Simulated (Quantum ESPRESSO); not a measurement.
# Collinear magnetic orders of KMnAs with Quantum ESPRESSO, part 2 of 2

Aim: find out which collinear order of KMnAs costs least.

Quantum ESPRESSO 7.5; PBEsol; plane waves with GBRV 1.5 PBEsol potentials, no spin-orbit coupling.

So far, absolute magnetization (μB): step 2 (run 1, typed as ferro ++) 8.5.

### Step 4. Run 3, typed as antiferro +−

pw.in

```
&CONTROL
  calculation = 'scf'
  prefix = 'pwscf'
  outdir = './tmp'
  pseudo_dir = './pseudo'
  disk_io = 'nowf'
/
&SYSTEM
  ibrav = 0
  celldm(1) = 8
  nat = 6
  ntyp = 4
  ecutwfc = 40
  ecutrho = 280
  nbnd = 39
  occupations = 'smearing'
  smearing = 'fd'
  degauss = 0.00367493
  nspin = 2
  starting_magnetization(1) = 0
  starting_magnetization(2) = 0.2333
  starting_magnetization(3) = -0.2333
  starting_magnetization(4) = 0
/
&ELECTRONS
  conv_thr = 1.2d-08
  electron_maxstep = 150
  mixing_beta = 0.3
/
ATOMIC_SPECIES
K      39.0983 k_pbesol_v1.4.uspp.F.UPF
Mn1    54.9380 mn_pbesol_v1.5.uspp.F.UPF
Mn2    54.9380 mn_pbesol_v1.5.uspp.F.UPF
As     74.9216 as_pbesol_v1.uspp.F.UPF
CELL_PARAMETERS alat
   1.0327039104112    0.0000000000000    0.0000000000000
   0.0000000000000    1.0327039104112    0.0000000000000
   0.0000000000000    0.0000000000000    1.8837335668688
ATOMIC_POSITIONS crystal
K       0.5000000000    0.0000000000    0.6528580000
K       0.0000000000    0.5000000000    0.3471420000
Mn1     0.5000000000    0.5000000000    0.0000000000
Mn2     0.0000000000    0.0000000000    0.0000000000
As      0.5000000000    0.0000000000    0.1707350000
As      0.0000000000    0.5000000000    0.8292650000
K_POINTS automatic
8 8 6 0 0 0
```

The run is started by

```
OMP_NUM_THREADS=1 mpirun -n 4 pw.x -nk 4 -in pw.in > pw.out
```

Log:

```text
     [... lines left out ...]
Program PWSCF v.7.5 starts
     [... lines left out ...]
     number of atoms/cell      =            6
     [... lines left out ...]
     number of electrons       =        58.00
     number of Kohn-Sham states=           39
     kinetic-energy cutoff     =      40.0000  Ry
     charge density cutoff     =     280.0000  Ry
     scf convergence threshold =      1.2E-08
     [... lines left out ...]
      8 Sym. Ops. (no inversion) found
     [... lines left out ...]
     number of k points=    60  Fermi-Dirac smearing, width (Ry)=  0.0037
     [... lines left out ...]
     iteration # 17     ecut=    40.00 Ry     beta= 0.30
     [... lines left out ...]
     Magnetic moment per site  (integrated on atomic sphere of radius R)
     atom   1 (R=0.331)  charge=  8.0615  magn= -0.0000
     atom   2 (R=0.331)  charge=  8.0615  magn= -0.0000
     atom   3 (R=0.251)  charge= 13.2655  magn=  3.6911
     atom   4 (R=0.251)  charge= 13.2648  magn= -3.6910
     atom   5 (R=0.251)  charge=  3.0177  magn=  0.0000
     atom   6 (R=0.251)  charge=  3.0177  magn=  0.0000
     [... lines left out ...]
     the Fermi energy is     7.1934 ev
!    total energy              =    -616.10153523 Ry
     estimated scf accuracy    <       0.00000001 Ry
     smearing contrib. (-TS)   =      -0.00000461 Ry
     [... lines left out ...]
     total magnetization       =    -0.00 Bohr mag/cell
     absolute magnetization    =     8.30 Bohr mag/cell
     convergence has been achieved in  17 iterations
```

It took 3.1 min on 4 MPI ranks of Intel Xeon at 2.70GHz, shared host; peak memory 0.99 GiB.

Spin moment in the atom's sphere by atom:

```csv
atom,spin moment in the atom's sphere (μB)
K1,0.00
K2,0.00
Mn3,3.69
Mn4,-3.69
As5,0.00
As6,0.00
```

Read from the output:

```
smearing term TS       : 6.27e-5 eV
magnetization          : 0 μB
absolute magnetization : 8.299 μB
final state            : antiferromagnetic
```

### Step 5. Run 4 (antiferro q=(1/2,1/2,0) +−+−)

This order needs a doubled cell of 12 atoms.

pw.in

```
&CONTROL
  calculation = 'scf'
  prefix = 'pwscf'
  outdir = './tmp'
  pseudo_dir = './pseudo'
  disk_io = 'nowf'
/
&SYSTEM
  ibrav = 0
  celldm(1) = 8
  nat = 12
  ntyp = 4
  ecutwfc = 40
  ecutrho = 280
  nbnd = 74
  occupations = 'smearing'
  smearing = 'fd'
  degauss = 0.00367493
  nspin = 2
  starting_magnetization(1) = 0
  starting_magnetization(2) = 0.2333
  starting_magnetization(3) = -0.2333
  starting_magnetization(4) = 0
/
&ELECTRONS
  conv_thr = 2.4d-08
  electron_maxstep = 150
  mixing_beta = 0.3
/
ATOMIC_SPECIES
K      39.0983 k_pbesol_v1.4.uspp.F.UPF
Mn1    54.9380 mn_pbesol_v1.5.uspp.F.UPF
Mn2    54.9380 mn_pbesol_v1.5.uspp.F.UPF
As     74.9216 as_pbesol_v1.uspp.F.UPF
CELL_PARAMETERS alat
   2.0654078208223    0.0000000000000    0.0000000000000
   1.0327039104112    1.0327039104112    0.0000000000000
   0.0000000000000    0.0000000000000    1.8837335668688
ATOMIC_POSITIONS crystal
K       0.2500000000    0.0000000000    0.6528580000
K       0.7500000000    0.0000000000    0.6528580000
K       0.7500000000    0.5000000000    0.3471420000
K       0.2500000000    0.5000000000    0.3471420000
Mn1     0.0000000000    0.5000000000    0.0000000000
Mn2     0.5000000000    0.5000000000    0.0000000000
Mn1     0.0000000000    0.0000000000    0.0000000000
Mn2     0.5000000000    0.0000000000    0.0000000000
As      0.2500000000    0.0000000000    0.1707350000
As      0.7500000000    0.0000000000    0.1707350000
As      0.7500000000    0.5000000000    0.8292650000
As      0.2500000000    0.5000000000    0.8292650000
K_POINTS automatic
4 8 6 0 0 0
```

Log:

```text
     [... lines left out ...]
Program PWSCF v.7.5 starts
     [... lines left out ...]
     number of atoms/cell      =           12
     [... lines left out ...]
     number of electrons       =       116.00
     number of Kohn-Sham states=           74
     kinetic-energy cutoff     =      40.0000  Ry
     charge density cutoff     =     280.0000  Ry
     scf convergence threshold =      2.4E-08
     [... lines left out ...]
      8 Sym. Ops., with inversion, found ( 4 have fractional translation)
     [... lines left out ...]
     number of k points=    52  Fermi-Dirac smearing, width (Ry)=  0.0037
     [... lines left out ...]
     iteration # 18     ecut=    40.00 Ry     beta= 0.30
     [... lines left out ...]
     Magnetic moment per site  (integrated on atomic sphere of radius R)
     atom   1 (R=0.331)  charge=  8.0625  magn=  0.0000
     atom   2 (R=0.331)  charge=  8.0625  magn=  0.0000
     atom   3 (R=0.331)  charge=  8.0625  magn=  0.0000
     atom   4 (R=0.331)  charge=  8.0625  magn=  0.0000
     atom   5 (R=0.251)  charge= 13.2690  magn=  3.7089
     atom   6 (R=0.251)  charge= 13.2690  magn= -3.7089
     atom   7 (R=0.251)  charge= 13.2690  magn=  3.7089
     atom   8 (R=0.251)  charge= 13.2690  magn= -3.7089
     atom   9 (R=0.251)  charge=  3.0200  magn=  0.0000
     atom  10 (R=0.251)  charge=  3.0200  magn=  0.0000
     atom  11 (R=0.251)  charge=  3.0200  magn=  0.0000
     atom  12 (R=0.251)  charge=  3.0200  magn=  0.0000
     [... lines left out ...]
     the Fermi energy is     7.1789 ev
!    total energy              =   -1232.16436645 Ry
     estimated scf accuracy    <       0.00000002 Ry
     smearing contrib. (-TS)   =      -0.00004666 Ry
     [... lines left out ...]
     total magnetization       =     0.00 Bohr mag/cell
     absolute magnetization    =    16.55 Bohr mag/cell
     convergence has been achieved in  18 iterations
```

It took 15 min on 4 MPI ranks; peak memory 2.3 GiB; 60 min of CPU time.

Read from the output:

| Quantity | Value |
| --- | --- |
| smearing term TS | 6.35e-4 eV |
| magnetization | 0 μB |
| absolute magnetization | 16.55 μB |
| final state | antiferromagnetic |
| largest moment | 3.709 μB |

### Step 6. Energies of the orders

An order is kept where moments of 0.15 μB or more survive with the typed signs; meshes match where a doubled cell samples the same k points as the first cell.

Orders:

```csv
start,final state,typed order kept,energy over the lowest (meV a seeded atom),largest site moment (μB),net moment (μB a cell of the first run),mesh matched,CPU time (s)
ferro ++,ferromagnetic,yes,416.8,3.652,8.185,yes,687.6
"antiferro q=(0,1/2,0) +-+-",antiferromagnetic,yes,197.5,3.744,0,yes,4214
antiferro +-,antiferromagnetic,yes,0,3.691,0,yes,747
"antiferro q=(1/2,1/2,0) +-+-",antiferromagnetic,yes,131.6,3.709,0,yes,3585
```

### Step 7. Summary of results

```yaml
lowest_state_found: antiferromagnetic (from antiferro +-)
largest_site_moment: 3.69 μB
next_state_with_moments: antiferromagnetic, 132 meV a seeded atom higher
```

This is the lowest of 4 collinear or spinless starts, no proof of the ground state.

[Logs and program files are shortened in this print: banners, set-up blocks, solver, clock and traceback lines can be left out without a mark of their own.]

[Logs are printed without paths, hosts, clocks, repeated set-up lines and the standing remarks that a program may print on its own settings, such as how far it seeks lower states.]

[Hosts, paths, dates, database ids (printed as entryN), source tags and the programs' standing remarks are cut or masked in the printed files.]

[Where a cell is said to come from a database of computed structures, the database is the Materials Project.]
